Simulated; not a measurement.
Entries from a set of simulations; values are calculated unless marked as measured.

```cif
data_yb4
_symmetry_space_group_name_H-M 'P4/mbm'
_symmetry_Int_Tables_number 127
_cell_length_a 7.0636
_cell_length_b 7.0636
_cell_length_c 3.9902
_cell_angle_alpha 90.000
_cell_angle_beta 90.000
_cell_angle_gamma 90.000
_cell_volume 199.09
loop_
_atom_site_label
_atom_site_type_symbol
_atom_site_symmetry_multiplicity
_atom_site_Wyckoff_symbol
_atom_site_fract_x
_atom_site_fract_y
_atom_site_fract_z
_atom_site_occupancy
Y1 Y 4 g 0.68315 0.18315 0.00000 1
B1 B 8 j 0.46138 0.32361 0.50000 1
B2 B 4 e 0.00000 0.00000 0.20307 1
B3 B 4 h 0.08685 0.58685 0.50000 1
_calc_subject 'YB4 (P4/mbm) as a reference phase'
_calc_method 'plane-wave PAW DFT, PBEsol; relaxation of a reference phase for chemical potentials; PAW set soft_1'
_calc_program 'unnamed code'
_calc_settings 'cutoff 420 eV, 6×6×10 k-mesh, smearing width 0.05 eV, PAW set soft 1'
_calc_cost '1 run, 46 s in all on 4 threads of Intel Xeon 6975P-C (Granite Rapids), shared host (the runs of this entry)'
_calc_formation_energy_from_y_hcp_and_b_alpha_rhombohedral_b12 '-0.625 eV/atom'
_calc_volume_per_atom_start_and_end '10.14 and 9.95 Å³'
_calc_cell_vectors_at_the_end_lengths '7.064, 7.064, 3.990 Å'
```

```cif
data_vs4
_symmetry_space_group_name_H-M 'C2/c'
_symmetry_Int_Tables_number 15
_cell_length_a 13.0172
_cell_length_b 10.2906
_cell_length_c 6.9596
_cell_angle_alpha 90.000
_cell_angle_beta 115.795
_cell_angle_gamma 90.000
_cell_volume 839.38
loop_
_atom_site_label
_atom_site_type_symbol
_atom_site_symmetry_multiplicity
_atom_site_Wyckoff_symbol
_atom_site_fract_x
_atom_site_fract_y
_atom_site_fract_z
_atom_site_occupancy
V1 V 8 f 0.13393 0.75030 0.88383 1
S1 S 8 f 0.25263 0.43420 0.45585 1
S2 S 8 f 0.73287 0.69725 0.74954 1
S3 S 8 f 0.00565 0.34790 0.03162 1
S4 S 8 f 0.02328 0.84820 0.54828 1
_calc_subject 'VS4 (C2/c) as a reference phase'
_calc_method 'plane-wave PAW DFT, PBEsol; relaxation of a reference phase for chemical potentials; PAW set soft_1'
_calc_program 'unnamed code'
_calc_settings 'cutoff 420 eV, 4×4×4 k-mesh, smearing width 0.01 eV, PAW set soft 1'
_calc_cost '1 run, 2 min in all on 4 threads of Intel Xeon 6975P-C (Granite Rapids), shared host (the runs of this entry)'
_calc_notes 'This run has no spin polarisation, although V can carry a moment.'
_calc_formation_energy_from_v_bcc_and_s_pnnm '-0.612 eV/atom'
_calc_volume_per_atom_start_and_end '22.31 and 20.98 Å³'
_calc_cell_vectors_at_the_end_lengths '8.297, 8.297, 6.960 Å'
```

[Logs are printed without paths, hosts, clocks, repeated set-up lines and the standing remarks that a program may print on its own settings, such as how far it seeks lower states.]

[Hosts, paths, dates, database ids (printed as entryN), source tags and the programs' standing remarks are cut or masked in the printed files.]
